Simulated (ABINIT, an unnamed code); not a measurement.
# Ca2Ge (Fm-3m): bands and cutoff in G0W0 with ABINIT, part 2 of 2

What does each rung of G0W0 on Ca2Ge (Fm-3m) buy?

ABINIT 10.8.3.22 (patched build); LDA and many-body steps on it, plane waves. Known limits of the many-body steps: not at the basis limit; exchange with frozen shells missing; mesh may overstate the screening; no spin-orbit coupling; coarse k mesh.

So far. Step 3 (Screening, 2×2×2 mesh, 35 bands, screening to 62.6 eV): Local fields lower ε∞ by 26 %. On a Γ-centred mesh this coarse the value itself is usually too large, while a short band sum pulls it down. Step 4 (35 bands, 62.6 eV): The gap on the mesh goes from 0.55 eV to 1.14 eV, a correction of +0.59 eV.

**6. 78 bands, 114.3 eV**

This step: G0W0 on LDA, plane waves, norm-conserving pseudopotentials.

The input, run.abi:

```
acell 3*1.0 Angstrom
rprim 
  -0.000000000000 3.593705330000 3.593705330000
  3.593705330000 -0.000000000000 3.593705330000
  3.593705330000 3.593705330000 -0.000000000000
ntypat 2
znucl 20 32
natom 3
typat 1 1 2
xred 
  0.750000000000 0.750000000000 0.750000000000
  0.250000000000 0.250000000000 0.250000000000
  0.000000000000 0.000000000000 0.000000000000
pp_dirpath "pseudos"
pseudos "Ca.upf, Ge.upf"
ecut 35
ngkpt 2 2 2
nshiftk 1
shiftk 0 0 0
kptopt 1
chksymbreak 0
istwfk *1
occopt 1
irdwfk 1
optdriver 4
nband 78
gwcalctyp 0
ecutsigx 35
symsigma 1
nkptgw 2
kptgw 
  0.5000000000 0.5000000000 0.0000000000
  0.0000000000 0.0000000000 0.0000000000
bdgw 
  16 19
  15 20
ecuteps 4.2
irdscr 1
ppmodel 1
indata_prefix "in"
outdata_prefix "out"
tmpdata_prefix "tmp"
```

Command:

```console
$ abinit run.abi > log
```

Numbers of over 12 decimals in the logs are rounded to 6 here.

What it wrote:

```text
.Version 10.8.3.22 of ABINIT. v10.8.2 released Aug 2026.

 Symmetries : space group Fm -3 m (#225); Bravais cF (face-center cubic)
[... echo of the input left out ...]
== DATASET  1 ==================================================================
-   mpi_nproc: 1, omp_nthreads: -1 (-1 if OMP is not activated)

--- !DatasetInfo
iteration_state: {dtset: 1, }
dimensions: {natom: 3, nkpt: 3, mband: 78, nsppol: 1, nspinor: 1, nspden: 1, mpw: 6230, }
cutoff_energies: {ecut:  35.0, pawecutdg:  -1.0, }
electrons: {nelect:   3.40000000E+01, charge:   0.00000000E+00, occopt:   1.00000000E+00, tsmear:   1.00000000E-02, }

 SIGMA: Calculation of the GW corrections

 Based on a program developped by R.W. Godby, V. Olevano, G. Onida, and L. Reining.
 Incorporated in ABINIT by V. Olevano, G.-M. Rignanese, and M. Torrent.
.Using double precision arithmetic ; gwpc =  8

[... cell and pseudopotentials left out ...]
--------------------------------------------------------------------------------

 ==== K-mesh for the wavefunctions ====
 Number of points in the irreducible wedge :     3
[... list of points left out ...]
 Together with 48 symmetry operations and time-reversal symmetry
 yields     8 points in the full Brillouin Zone.

 ==== Q-mesh for screening function ====
 Number of points in the irreducible wedge :     3
[... list of points left out ...]
 Together with 48 symmetry operations and time-reversal symmetry
 yields     8 points in the full Brillouin Zone.

 vcoul_init : cutoff-mode = AUXILIARY_FUNCTION
 q-points for optical limit:   1
     1)      0.000010    0.000020    0.000030
 setmesh: FFT mesh size selected  =    54x   54x   54
          total number of points  =       157464

 Number of electrons calculated from density =   34.0000; Expected =   34.0000
[...]
number of omega for Sigma on real axis              0
 max omega for Sigma on real axis  [eV]           0.00
 zcut for avoiding poles [eV]                     0.10

 EPSILON^-1 parameters (SCR file):
 dimension of the eps^-1 matrix on file            259
 dimension of the eps^-1 matrix used               259
 number of plane-waves for wavefunctions          6183
 number of bands                                    78
 number of q-points in IBZ                           3
 number of frequencies                               2
 number of real frequencies                          1
 number of imag frequencies                          1

 matrix elements of self-energy operator (all in [eV])

 Perturbative Calculation

--- !SelfEnergy_ee
iteration_state: {dtset: 1, }
kpoint     : [   0.500,    0.500,    0.000, ]
spin       : 1
KS_gap     :    0.548
QP_gap     :    1.199
Delta_QP_KS:    0.650
data: !SigmaeeData |
     Band     E0 <VxcDFT>   SigX SigC(E0)      Z dSigC/dE  Sig(E)    E-E0       E
       16   3.440 -10.703 -12.366   1.526   0.770  -0.299 -10.808  -0.105   3.334
       17   3.440 -10.703 -12.366   1.526   0.770  -0.299 -10.808  -0.105   3.334
       18   3.988  -8.170  -3.892  -3.582   0.784  -0.276  -7.624   0.545   4.533
[...]
--- !SelfEnergy_ee
iteration_state: {dtset: 1, }
kpoint     : [   0.000,    0.000,    0.000, ]
spin       : 1
KS_gap     :    1.561
QP_gap     :    1.877
Delta_QP_KS:    0.316
data: !SigmaeeData |
     Band     E0 <VxcDFT>   SigX SigC(E0)      Z dSigC/dE  Sig(E)    E-E0       E
[...]
19   5.251 -11.827  -5.754  -4.260   0.768  -0.301 -10.434   1.393   6.644
       20   5.251 -11.827  -5.754  -4.260   0.768  -0.301 -10.434   1.393   6.644

== END DATASET(S) ==============================================================
================================================================================

 -outvars: echo values of variables after computation  --------
           etotal      0.0000000000E+00
            nband          78
             nkpt           3
          spgroup         225
 [... the other variables as echoed above ...]

 Calculation completed.
```

Numbers from this step:

```
G0W0 gap on the points computed              : 1.199 eV
starting gap on the mesh                     : 0.5483 eV
k of the valence top                         : 0.5, 0.5, 0
k of the conduction bottom                   : 0.5, 0.5, 0
Z at the valence top                         : 0.77
Z at the conduction bottom                   : 0.784
least direct G0W0 gap on the computed points : 1.199 eV
```

Against G0W0 in ABINIT (2×2×2 mesh, 35 bands, screening to 62.6 eV, Godby-Needs plasmon pole), the gap moves by +0.063 eV.

**7. Screening, 2×2×2 mesh, 167 bands, screening to 176.9 eV**

This step: RPA screening on LDA, plane waves, norm-conserving pseudopotentials.

Edit run.abi of step 6 so:

```diff
@@ -24,17 +24,8 @@
 irdwfk 1
-optdriver 4
-nband 78
-gwcalctyp 0
-ecutsigx 35
-symsigma 1
-nkptgw 2
-kptgw 
-  0.5000000000 0.5000000000 0.0000000000
-  0.0000000000 0.0000000000 0.0000000000
-bdgw 
-  16 19
-  15 20
-ecuteps 4.2
-irdscr 1
-ppmodel 1
+optdriver 3
+nband 167
+ecuteps 6.5
+inclvkb 2
+awtr 1
+symchi 1
 indata_prefix "in"
```

Command:

```console
$ abinit run.abi > log
```

What it wrote:

```text
.Version 10.8.3.22 of ABINIT. v10.8.2 released Aug 2026.

 Symmetries : space group Fm -3 m (#225); Bravais cF (face-center cubic)
[... echo of the input left out ...]
== DATASET  1 ==================================================================
-   mpi_nproc: 1, omp_nthreads: -1 (-1 if OMP is not activated)

--- !DatasetInfo
iteration_state: {dtset: 1, }
dimensions: {natom: 3, nkpt: 3, mband: 167, nsppol: 1, nspinor: 1, nspden: 1, mpw: 6230, }
cutoff_energies: {ecut:  35.0, pawecutdg:  -1.0, }
[...]
--------------------------------------------------------------------------------
[... chi0 elements left out ...]
 For q-point:  0.000010 0.000020 0.000030
  dielectric constant =  63.4150
  dielectric constant without local fields =  83.8234

  Average fulfillment of the sum rule on Im[epsilon] for q-point    1 :     62.12  [%]
[... wings left out ...]
  q-point number  2        q = ( 0.500000, 0.000000, 0.000000) [r.l.u.]
--------------------------------------------------------------------------------
[... chi0 elements left out ...]
  Average fulfillment of the sum rule on Im[epsilon] for q-point    2 :     66.06  [%]

 [... 1 further q-points ...]
```

Numbers from this step:

| Item | Value |
| --- | --- |
| ε∞ with local fields, on this mesh, along the program's q direction | 63.41 |
| the same without local fields | 83.82 |
| plasma frequency | 22.47 eV |
| plane waves in the screening matrix | 531 |

**8. 167 bands, 176.9 eV**

This step: G0W0 on LDA, plane waves, norm-conserving pseudopotentials.

Edit run.abi of step 7 so:

```diff
@@ -24,8 +24,17 @@
 irdwfk 1
-optdriver 3
+optdriver 4
 nband 167
+gwcalctyp 0
+ecutsigx 35
+symsigma 1
+nkptgw 2
+kptgw 
+  0.5000000000 0.5000000000 0.0000000000
+  0.0000000000 0.0000000000 0.0000000000
+bdgw 
+  16 19
+  15 20
 ecuteps 6.5
-inclvkb 2
-awtr 1
-symchi 1
+irdscr 1
+ppmodel 1
 indata_prefix "in"
```

Command:

```console
$ abinit run.abi > log
```

What it wrote:

```text
.Version 10.8.3.22 of ABINIT. v10.8.2 released Aug 2026.

 Symmetries : space group Fm -3 m (#225); Bravais cF (face-center cubic)
[... echo of the input left out ...]
== DATASET  1 ==================================================================
-   mpi_nproc: 1, omp_nthreads: -1 (-1 if OMP is not activated)

--- !DatasetInfo
iteration_state: {dtset: 1, }
dimensions: {natom: 3, nkpt: 3, mband: 167, nsppol: 1, nspinor: 1, nspden: 1, mpw: 6230, }
cutoff_energies: {ecut:  35.0, pawecutdg:  -1.0, }
[...]
Band     E0 <VxcDFT>   SigX SigC(E0)      Z dSigC/dE  Sig(E)    E-E0       E
[...]
19   5.251 -11.827  -5.754  -4.592   0.766  -0.305 -10.692   1.135   6.386
       20   5.251 -11.827  -5.754  -4.592   0.766  -0.305 -10.692   1.135   6.386

== END DATASET(S) ==============================================================
================================================================================

 -outvars: echo values of variables after computation  --------
           etotal      0.0000000000E+00
            nband         167
             nkpt           3
          spgroup         225
 [... the other variables as echoed above ...]

 Calculation completed.
```

Numbers from this step:

- G0W0 gap on the points computed: 1.297 eV
- starting gap on the mesh: 0.5483 eV
- k of the valence top: 0.5, 0.5, 0
- k of the conduction bottom: 0.5, 0.5, 0
- least direct G0W0 gap on the computed points: 1.297 eV

Against G0W0 in ABINIT (2×2×2 mesh, 78 bands, screening to 114.3 eV, Godby-Needs plasmon pole), the gap moves by +0.098 eV.

**9. The runs together**

| run | mesh | bands | screening cutoff (eV) | DFT gap (eV) | gap on the mesh (eV) | direct (eV) | ε∞ used |
| --- | --- | --- | --- | --- | --- | --- | --- |
| 35 bands, 62.6 eV | 2×2×2 | 35 | 62.6 | 0.548 | 1.136 | 1.136 | 62.13 |
| 78 bands, 114.3 eV | 2×2×2 | 78 | 114.3 | 0.548 | 1.199 | 1.199 | 63.31 |
| 167 bands, 176.9 eV | 2×2×2 | 167 | 176.9 | 0.548 | 1.297 | 1.297 | 63.41 |

**10. Summary of results**

```json
{
 "35 bands, 62.6 eV": "1.136 eV",
 "78 bands, 114.3 eV": "1.199 eV",
 "167 bands, 176.9 eV": "1.297 eV",
 "known limits": "not at the basis limit; exchange with frozen shells missing; mesh may overstate the screening; no spin-orbit coupling; coarse k mesh"
}
```

**Reading.** From the first rung to the last the gap moves by +0.16 eV. The steps are not yet shrinking, so no limit is drawn. In the G0W0 runs levels were corrected at 2 k points alone, so a gap called «on the mesh» is the least over those, and an edge elsewhere would be missed. The 2×2×2 mesh is coarse for this cell, which bears on the long-range parts of exchange and screening. The norm-conserving file of at least one element keeps a d shell over frozen s and p shells of the same row. Exchange with those shells is missing from the self-energy, an error of 0.3 to 0.9 eV in cases checked, whose sign depends on which edge lies on those atoms. The RPA ε∞ on this mesh reaches over 25; with a narrow direct gap a coarse mesh can overstate it, and the correction is then too small. The many-body steps are scalar-relativistic: spin-orbit coupling is not in them.

[Paths, hosts, dates, memory and timing lines, banners, echoed tables and standing remarks are left out of the program output.]

[Logs are printed without paths, hosts, clocks, repeated set-up lines and the standing remarks that a program may print on its own settings, such as how far it seeks lower states.]

[Runs of the session that timed out or met a known fault of the program may be left out.]

[Hosts, paths, dates, database ids (printed as entryN), source tags and the programs' standing remarks are cut or masked in the printed files.]

[G0W0 gaps are taken among the corrected bands and points alone; a level outside them can change the order at an edge.]

[Where the unnamed code stands beside ABINIT at settings called matched, ABINIT's density can come from a denser mesh and the files from another edition; pairs whose starting gaps differed by over 0.03 eV were left out, so agreement reads better than it is.]
